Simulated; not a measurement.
## AlCr3B4: parallel and opposed starts

A self-consistent run ends on one state, which hangs on the start. Several orders of AlCr3B4 are therefore started and their energies compared.

Method: LDA; plane-wave spin-polarised DFT, collinear, default PAW files, self-consistent single point.

## 1. The starting structure

Symmetry: Pmmm, No. 47, orthorhombic system. Conventional cell: a = 2.960 Å, b = 2.980 Å, c = 8.010 Å, α = 90.00°, β = 90.00°, γ = 90.00°. Al has 2 B at 2.31 Å nearest. Nearest to Cr lie 6 B at 2.22 to 2.25 Å. Nearest to Cr lie 12 B at 2.25 to 2.27 Å. Nearest to B lie 2 B at 1.71 Å and 6 Cr at 2.25 Å and 1 Al at 2.31 Å. Nearest to B lie 3 B at 1.70 to 1.71 Å and 6 Cr at 2.22 to 2.27 Å. Farther neighbours are not listed.

## 2. Order 1, typed as ferro +++

The density is converged from the given moments; the state reached depends on that start.

All moments start parallel, the simplest order.

input.yaml reads:

```yaml
crystal:
  lattice:
    - [2.96, 0.0, 0.0]
    - [0.0, 2.98, 0.0]
    - [0.0, 0.0, 8.01]
  atoms:
    - { symbol: Al, position: [0.5, 0.5, 0.5] }
    - { symbol: Cr, position: [0.0, 0.0, 0.312], spin: 2.5 }
    - { symbol: Cr, position: [0.0, 0.0, 0.688], spin: 2.5 }
    - { symbol: Cr, position: [0.0, 0.5, 0.0], spin: 2.5 }
    - { symbol: B, position: [0.5, 0.5, 0.212] }
    - { symbol: B, position: [0.5, 0.5, 0.788] }
    - { symbol: B, position: [0.5, 0.0, 0.106] }
    - { symbol: B, position: [0.5, 0.0, 0.894] }
magnetization:
  spin_polarized: true
kpoints:
  mp_grid: { grid: [12, 12, 4] }
hamiltonian:
  xc: lda
scf:
  occupations: { method: fermi_dirac, width: 0.15 }
  lower_state_search: "off"
checkpoint:
  write: ground.run
  compress: false
  write_wavefunctions: false
  write_every: 100000
```

Started as:

```console
dft run input.yaml --threads 4 --pin off --max-ram 8192MiB --backend cpu --events-out ev --progress --plain --runs-dir out
```

Numbers of over 12 decimals in the logs are rounded to 6 here.

The program printed:

```text
band count auto-derived: 42 (N_el = 57.0; filled up to band 29; 41 by the electrons, moments and atoms)
Engine: dft, aarch64-unknown-linux-gnu
Pseudopotentials: kind: paw
Pseudopotential: Al, paw, valence charge 3, recommended cutoff 420 eV (normal), Al.paw
Pseudopotential: Cr, paw, valence charge 14, recommended cutoff 420 eV (normal), Cr.paw
Pseudopotential: B, paw, valence charge 3, recommended cutoff 420 eV (normal), B.paw
Functional definition: SPW92
  exchange = slater_x
  correlation = pw_c
Crystal: 8 atoms, lattice volume = 70.655 Å³
Basis set: ecut = 420 eV, 1327 PW (Γ)
Bands: 42, of which v1, the nominal top of the filled ones, is band 29 counted from 1 (28 counted from 0)
Symmetry: 8 space group operations
Space group: Pmmm (ITA 47), of the structure as read, at distance tolerance 4.1e-5 Å
Magnetic group: BNS 47.249 (UNI 347), of the structure as read, at distance tolerance 4.1e-5 Å
k-points: 147 of 576
Non-local potential: Al, projectors of the file, l = 0: 2, l = 1: 2, l = 2: 1
Non-local potential: Cr, projectors of the file, l = 0: 3, l = 1: 2, l = 2: 3, l = 3: 1
Non-local potential: B, projectors of the file, l = 0: 2, l = 1: 2, l = 2: 1
PAW form: soft (Blöchl's): semilocal exchange-correlation on the pseudo side does not see the compensation charge
PAW frozen core: Al, regenerated for the run's functional, and the local potential with it (the file was generated under x = pbe(κ = 0.804, μ = 0.219515), c = pbe(β = 0.066725))
PAW frozen core: Cr, regenerated for the run's functional, and the local potential with it (the file was generated under x = pbe(κ = 0.804, μ = 0.219515), c = pbe(β = 0.066725))
PAW frozen core: B, regenerated for the run's functional, and the local potential with it (the file was generated under x = pbe(κ = 0.804, μ = 0.219515), c = pbe(β = 0.066725))
PAW one-centre angular grid: Al, 110 points (default); XC on 64 Gauss nodes
PAW one-centre angular grid: Cr, 590 points (default); XC on 64 Gauss nodes
PAW one-centre angular grid: B, 110 points (default); XC on 64 Gauss nodes
Initial density: superposition of atomic densities (chi_scale 0.1, normalization cell)
Starting moments: Σ|m| = 7.5 μB on 3 of 8 sites
Initial wavefunctions: pseudopotential atomic-orbital guess
Functional: x = slater, c = lda
SCF iter   1: F=—  HF=-11097.828589 eV  |F-HF|=—  |Δ(HF+E_count)|=         —  Δρ=2.65e-1 (↑2.65e-1 ↓7.05e-2)  dr2=7.83e1  dr2_m=9.87e0  M=2.365 μB ∫|m|=2.715 μB  β_m=0.30  ethr=3.10e-3  ⟨swp⟩=6.5  Hψ=48138  notcnv=0
preconditioner: auto → Kerker (q_TF=auto, 2.632 Å⁻¹)  [metal: Δε(μ)=0.004 eV  Ē_g=9.647 eV  σ=0.150 eV  W_gap=0.01  n_scr=22 (ndim 8)  ℏωp=25.4 eV  f_vac=0.000  D(μ)=4.28/eV (n_scr^D=48)]
spin=Collinear: Kerker preconditioning applied to the charge; magnetization (m = ρ↑ − ρ↓) channel mixes plain (no charge-response kernel on spin).
SCF iter   2: F=—  HF=-11085.762523 eV  |F-HF|=—  |Δ(HF+E_count)|=    1.21e1  Δρ=9.14e-2 (↑9.14e-2 ↓4.93e-2)  dr2=1.53e1  dr2_m=1.94e0  M=3.698 μB ∫|m|=4.093 μB  β_m=0.30  ethr=3.10e-3  ⟨swp⟩=3.9  Hψ=33192  notcnv=0  defer=93
SCF iter   3: F=—  HF=-11085.170170 eV  |F-HF|=—  |Δ(HF+E_count)|=   5.92e-1  Δρ=9.53e-2 (↑9.53e-2 ↓7.27e-2)  dr2=1.64e1  dr2_m=2.23e0  M=2.562 μB ∫|m|=3.178 μB  β_m=0.30  ethr=3.10e-3  ⟨swp⟩=3.2  Hψ=24835  notcnv=0  defer=176
SCF iter   4: F=—  HF=-11084.463332 eV  |F-HF|=—  |Δ(HF+E_count)|=   7.07e-1  Δρ=4.10e-2 (↑3.84e-2 ↓4.10e-2)  dr2=2.45e0  dr2_m=7.54e-1  M=2.968 μB ∫|m|=3.433 μB  β_m=0.30  ethr=3.10e-3  ⟨swp⟩=2.5  Hψ=20831  notcnv=0  defer=207
SCF iter   5: F=—  HF=-11084.301906 eV  |F-HF|=—  |Δ(HF+E_count)|=   1.61e-1  Δρ=3.50e-2 (↑3.33e-2 ↓3.50e-2)  dr2=5.08e-2  dr2_m=7.47e-1  M=2.480 μB ∫|m|=2.974 μB  β_m=0.30  ethr=3.10e-3  ⟨swp⟩=2.8  Hψ=22600  notcnv=0  defer=231
SCF iter   6: F=—  HF=-11084.390405 eV  |F-HF|=—  |Δ(HF+E_count)|=   8.85e-2  Δρ=3.09e-2 (↑2.72e-2 ↓3.09e-2)  dr2=4.44e-2  dr2_m=5.41e-1  M=2.274 μB ∫|m|=2.740 μB  β_m=0.30  ethr=8.91e-5  ⟨swp⟩=2.0  Hψ=18149  notcnv=0  defer=227
SCF iter   7: F=—  HF=-11084.426271 eV  |F-HF|=—  |Δ(HF+E_count)|=   3.59e-2  Δρ=2.66e-2 (↑2.66e-2 ↓2.38e-2)  dr2=8.46e-3  dr2_m=4.12e-1  M=2.084 μB ∫|m|=2.513 μB  β_m=0.30  ethr=7.78e-5  ⟨swp⟩=2.5  Hψ=20275  notcnv=0  defer=227
SCF iter   8: F=—  HF=-11084.472369 eV  |F-HF|=—  |Δ(HF+E_count)|=   4.61e-2  Δρ=2.22e-2 (↑2.22e-2 ↓2.16e-2)  dr2=5.91e-3  dr2_m=3.11e-1  M=1.917 μB ∫|m|=2.317 μB  β_m=0.30  ethr=1.48e-5  ⟨swp⟩=1.9  Hψ=17449  notcnv=0  defer=227
SCF iter   9: F=—  HF=-11084.507551 eV  |F-HF|=—  |Δ(HF+E_count)|=   3.52e-2  Δρ=1.94e-2 (↑1.94e-2 ↓1.91e-2)  dr2=7.71e-3  dr2_m=2.39e-1  M=1.769 μB ∫|m|=2.139 μB  β_m=0.30  ethr=1.04e-5  ⟨swp⟩=2.2  Hψ=15359  notcnv=0  defer=227
SCF iter  10: F=—  HF=-11084.533306 eV  |F-HF|=—  |Δ(HF+E_count)|=   2.58e-2  Δρ=1.68e-2 (↑1.66e-2 ↓1.68e-2)  dr2=1.24e-3  dr2_m=1.81e-1  M=1.649 μB ∫|m|=1.988 μB  β_m=0.30  ethr=1.04e-5  ⟨swp⟩=1.8  Hψ=13269  notcnv=0  defer=227
[...]
spin-set hold released at iteration 12 (site moments contracting): the magnetisation degrees of freedom join the quasi-Newton model from the next iteration; the mixer history was flushed
[...]
SCF iter  20: F=—  HF=-11084.651138 eV  |F-HF|=—  |Δ(HF+E_count)|=   7.40e-5  Δρ=6.64e-4 (↑6.64e-4 ↓1.21e-4)  dr2=5.77e-4  dr2_m=6.92e-5  M=0.013 μB ∫|m|=0.088 μB  β_m=0.83  ethr=2.34e-7  ⟨swp⟩=2.0  Hψ=13458  notcnv=0  defer=240
SCF iter  21: F=—  HF=-11084.651161 eV  |F-HF|=—  |Δ(HF+E_count)|=   2.27e-5  Δρ=3.53e-4 (↑3.53e-4 ↓1.54e-4)  dr2=7.96e-5  dr2_m=3.78e-5  M=0.033 μB ∫|m|=0.061 μB  β_m=0.78  ethr=2.34e-7  ⟨swp⟩=2.2  Hψ=15104  notcnv=0  defer=240
SCF iter  22: F=—  HF=-11084.651236 eV  |F-HF|=—  |Δ(HF+E_count)|=   7.56e-5  Δρ=1.70e-4 (↑7.07e-5 ↓1.70e-4)  dr2=7.84e-5  dr2_m=3.03e-6  M=0.010 μB ∫|m|=0.018 μB  β_m=0.82  ethr=1.40e-7  ⟨swp⟩=2.0  Hψ=20590  notcnv=0  defer=241
SCF iter  23: F=—  HF=-11084.651241 eV  |F-HF|=—  |Δ(HF+E_count)|=   4.91e-6  Δρ=9.76e-5 (↑5.44e-5 ↓9.76e-5)  dr2=3.29e-5  dr2_m=5.82e-7  M=0.004 μB ∫|m|=0.008 μB  β_m=0.78  ethr=1.38e-7  ⟨swp⟩=1.2  Hψ=12305  notcnv=0  defer=241
SCF iter  24: F=—  HF=-11084.651242 eV  |F-HF|=—  |Δ(HF+E_count)|=   3.39e-7  Δρ=1.87e-5 (↑1.77e-5 ↓1.87e-5)  dr2=1.67e-6  dr2_m=3.73e-8  M=0.001 μB ∫|m|=0.001 μB  β_m=0.85  ethr=5.77e-8  ⟨swp⟩=1.1  Hψ=12142  notcnv=0  defer=241
iter 25 did not close the SCF: its close was put off for a magnetic moment that had not settled (scf_convergence_deferred on its scf_iter line)
SCF iter  25: F=-11084.651242 eV  HF=-11084.651242 eV  |F-HF|=5.06e-8  |Δ(HF+E_count)|=   1.94e-8  Δρ=5.40e-6 (↑3.49e-6 ↓5.40e-6)  dr2=5.53e-8  dr2_m=3.16e-9  M=0.000 μB ∫|m|=0.000 μB  β_m=0.92  ethr=1.75e-10  ⟨swp⟩=6.5  Hψ=36013  notcnv=0
iter 26 did not close the SCF: its close was put off for a magnetic moment that had not settled (scf_convergence_deferred on its scf_iter line)
SCF iter  26: F=-11084.651242 eV  HF=-11084.651242 eV  |F-HF|=6.53e-9  |Δ(HF+E_count)|=  6.06e-10  Δρ=1.49e-6 (↑1.49e-6 ↓1.15e-6)  dr2=6.83e-9  dr2_m=3.13e-10  M=0.000 μB ∫|m|=0.000 μB  β_m=0.92  ethr=9.70e-11  ⟨swp⟩=1.0  Hψ=27945  notcnv=0
SCF iter  27: F=-11084.651242 eV  HF=-11084.651242 eV  |F-HF|=7.19e-10  |Δ(HF+E_count)|=  1.40e-10  Δρ=5.22e-7 (↑5.22e-7 ↓3.65e-7)  dr2=7.49e-10  dr2_m=2.75e-11  M=0.000 μB ∫|m|=0.000 μB  ethr=1.20e-11  ⟨swp⟩=1.0  Hψ=25858  notcnv=0
WARN: the starting moments were not kept: the SCF closed with an absolute magnetisation of 3.4e-5 μB, where they sum to 7.5 μB in size (3 sites). That is at most 0.1 of that sum. Measured as dr2_m measures the in/out step, that magnetisation stands 4.2e-10 eV from none, at or under the dr2_threshold of 1.0e-7 eV: it is no larger than a step whose dr2_m would equal this threshold. The system may hold no moment; this S [...]
SCF 1 converged in 27 iterations: F = -11084.651242 eV  dr2 = 7.49e-10
  greatest PAW one-centre occupation: 1.000 electrons in one spin orbital (limit 2), on the Cr atom at site 3 (counted from 0), in its partial waves of l = 0
SCF converged after 27 iterations
Magnetization: 0.0000 μB (28.5000 up, 28.5000 down)
Absolute magnetization: 0.0000 μB (∫|ρ↑−ρ↓|, with the PAW one-centre terms)
Spin contamination: 0.0000 ħ² per cell (⟨S²⟩ above its minimum at these occupations)
Per-site moments (μB) at R_I (Å): [(-1.99482453017949e-8, 0.951588), (6.071799824485832e-6, 0.914327), (6.071799824650369e-6, 0.914327), (1.545511058113112e-5, 0.929180), (-5.661406519144832e-7, 0.707411), (-5.661406519153375e-7, 0.707411), (-3.309145494759804e-7, 0.700474), (-3.3091454947774625e-7, 0.700474)]
Free energy (F): -11084.651242 eV
Harris-Foulkes:  -11084.651242 eV  (|F-HF|=7.19e-10)
Internal energy: -11084.258436 eV  (E = F + TS)
E sigma→0 (E₀):  -11084.454839 eV
Entropy (-TS):   -0.392806 eV (-49.101 meV/atom)
Fermi energy:    15.572929 eV
--- Per-component energies (eV) ---
  E_band       = -464.265355
  E_kinetic    = 1263.776573
  E_local      = -4900.500043  (includes V_loc(G=0)·N_el)
  E_nonlocal   = 308.332897
  E_hartree    = 2163.835511
  E_xc         = -589.855270
  E_vxc        = -723.702265  (∫ρ·V_xc dr)
  E_paw        = -4158.383787  (= ΣΔE_a)
  E_vpaw       = -739.845906  (= ΣTr[D̂ρ^β])
  E_aug_tail   = 0.001122  (compensation charges beyond the density's cutoff)
  E_ewald      = -5172.799867
  E_core_change = 1.334428  (= ΣΔE_core)
  E_smearing   = -0.392806  (= −TS)
  E_closure    = -0.000000  (closes the sum)
  Σ components = -11084.651242   (vs F -11084.651242, Δ=0.00e0)
```

Run time: 35 s. Hardware: 4 threads of Arm Neoverse V1, shared host; peak memory 0.8 GiB.

The column dr2 measures how far the density is from self-consistency, as an energy; F and HF (Harris–Foulkes) agree once it is small.

The site moment vanishes on all atoms.

The run ends non-magnetic by the rule used here (no moment over 0.15 μB; the largest is 0.000).

## 3. Run 2 (ferri ++−)

Now an order with opposed moments, at the same cutoff and smearing.

input.yaml, as its differences from that of step 2:

```diff
@@ -9,3 +9,3 @@
     - { symbol: Cr, position: [0.0, 0.0, 0.688], spin: 2.5 }
-    - { symbol: Cr, position: [0.0, 0.5, 0.0], spin: 2.5 }
+    - { symbol: Cr, position: [0.0, 0.5, 0.0], spin: -2.5 }
     - { symbol: B, position: [0.5, 0.5, 0.212] }
@@ -28 +28,6 @@
   write_every: 100000
+output:
+  write_density: true
+  write_potential: true
+  elf: true
+  volumetric_format: npy
```

The program printed:

```text
[...]
Crystal: 8 atoms, lattice volume = 70.655 Å³
Basis set: ecut = 420 eV, 1327 PW (Γ)
Bands: 42, of which v1, the nominal top of the filled ones, is band 29 counted from 1 (28 counted from 0)
[... 1 set-up line as in the run before ...]
[...]
k-points: 147 of 576
[...]
Starting moments: Σ|m| = 7.5 μB on 3 of 8 sites
[...]
SCF iter   1: F=—  HF=-11098.006017 eV  |F-HF|=—  |Δ(HF+E_count)|=         —  Δρ=2.06e-1 (↑2.06e-1 ↓1.76e-1)  dr2=7.82e1  dr2_m=9.22e0  M=0.930 μB ∫|m|=2.927 μB  β_m=0.30  ethr=3.10e-3  ⟨swp⟩=6.5  Hψ=49150  notcnv=0
[...]
SCF iter  29: F=-11084.651242 eV  HF=-11084.651242 eV  |F-HF|=8.91e-11  |Δ(HF+E_count)|=  5.82e-11  Δρ=1.97e-7 (↑1.56e-7 ↓1.97e-7)  dr2=9.27e-11  dr2_m=9.85e-12  M=0.000 μB ∫|m|=0.000 μB  ethr=4.32e-12  ⟨swp⟩=1.0  Hψ=25663  notcnv=0
[...]
SCF 1 converged in 29 iterations: F = -11084.651242 eV  dr2 = 9.27e-11
[...]
SCF converged after 29 iterations
Magnetization: 0.0000 μB (28.5000 up, 28.5000 down)
Absolute magnetization: 0.0000 μB (∫|ρ↑−ρ↓|, with the PAW one-centre terms)
[...]
Per-site moments (μB) at R_I (Å): [(2.3074710200474977e-8, 0.951588), (-5.3878050118999394e-6, 0.914327), (-5.3878050119536794e-6, 0.914327), (1.1896593495087901e-5, 0.929180), (4.517609276161704e-8, 0.707411), (4.517609276931876e-8, 0.707411), (2.1262219550229025e-8, 0.700474), (2.126221954836051e-8, 0.700474)]
Free energy (F): -11084.651242 eV
[...]
Internal energy: -11084.258434 eV  (E = F + TS)
E sigma→0 (E₀):  -11084.454838 eV
Entropy (-TS):   -0.392808 eV (-49.101 meV/atom)
Fermi energy:    15.572925 eV
[...]
--- Band table (eV; the first three rows and the last of 294) ---
  k-point 0 ↑: bands = [... 25 lower, 15.0558, 15.6427, 15.8159, 15.9371, 15.9780, 16.1700, 16.4642, 16.6965, ... 9 higher]
  k-point 1 ↑: bands = [... 25 lower, 15.0567, 15.5377, 15.6490, 15.9181, 15.9961, 16.2534, 16.7312, 16.8727, ... 9 higher]
  k-point 2 ↑: bands = [... 25 lower, 15.0576, 15.3620, 15.6545, 15.9054, 16.0080, 16.3815, 16.7737, 16.8483, ... 9 higher]
  k-point 146 ↓: bands = [... 25 lower, 14.9268, 15.6636, 15.7098, 16.0107, 16.6535, 16.7721, 16.8079, 16.9890, ... 9 higher]
```

Run time: 40 s. Hardware: 4 threads; peak memory 0.83 GiB; 2.5 min of CPU time.

The site moment vanishes on all atoms.

The run ends non-magnetic by the rule used here (no moment over 0.15 μB; the largest is 0.000).

Valence density in the ac plane at fractional y = 0.500, with atoms of Al and Cr and B within 0.2 Å of it. It is the smooth field of the valence electrons, not physical close to the nuclei.

Ten steps, logarithmic in the rise over the least value, from '0' (0 e/Å³) to '9' (20 e/Å³), each cell a mean:
```
987532111123578
665322111122356
222222222222222
111222333322211
111223222232211
111222222222211
111122222222111
111112222221111
111111111111111
111111111111111
111110000001111
111100000000111
111110000001111
111111100111111
111111111111111
111111222211111
111122222222111
111222322322211
111223222232211
111222322322211
111222222222211
543222222222234
886432111123468
998632111123689
```
Columns run along a (3.0 Å), rows up along c (8.0 Å). Atoms in or near the plane, at fractional coordinates: Al at (0.50, 0.50), Cr at (0.00, 0.00), B at (0.50, 0.21), B at (0.50, 0.79).

ELF in the ac plane at fractional y = 0.500, with atoms of Al and Cr and B within 0.2 Å of it. It is the smooth field of the valence electrons, not physical close to the nuclei.

Ten even steps from '0' (0.01) to '9' (0.94), each cell a mean:
```
998521122112589
554212344321245
111245555554211
223565322356532
334664100146643
335664200246653
334677655677643
344567777776544
445556666665554
455554333345555
555531000013555
555420000002455
555520000002555
555543111134555
445555555555554
444566777766544
334567766776543
334665322356643
335664000046653
234564211246543
112355544555321
332223455432223
886411233211468
998620122102689
```
Columns run along a (3.0 Å), rows up along c (8.0 Å). Atoms in or near the plane, at fractional coordinates: Al at (0.50, 0.50), Cr at (0.00, 0.00), B at (0.50, 0.21), B at (0.50, 0.79).

## 4. Summary of results

```json
{
  "lowest state found": "non-magnetic",
  "starts that kept a moment": "0 of 2"
}
```

**Reading.** None of the 2 starts keeps a moment, so these runs find no magnetism at this level; orders in larger cells may still exist. The runs' energies spread over under 0.001 meV an atom.

What this leaves open: Only free energies at a smearing of 0.15 eV are compared; with states at the Fermi level the differences shift at zero width. Only 1 distinct end states were reached, which is no proof of the ground state: further patterns and wavevectors are not in the ranking. The cell is a database entry; whether it is the phase that this substance takes at low temperature was not checked, so the results belong to this structure alone. The program's own search for lower states was off in the run that this rests on.

[Logs and program files are shortened in this print: banners, set-up blocks, solver, clock and traceback lines can be left out without a mark of their own.]

[Logs are printed without paths, hosts, clocks, repeated set-up lines and the standing remarks that a program may print on its own settings, such as how far it seeks lower states.]

[Hosts, paths, dates, database ids (printed as entryN), source tags and the programs' standing remarks are cut or masked in the printed files.]

[Where a cell is said to come from a database of computed structures, the database is the Materials Project.]
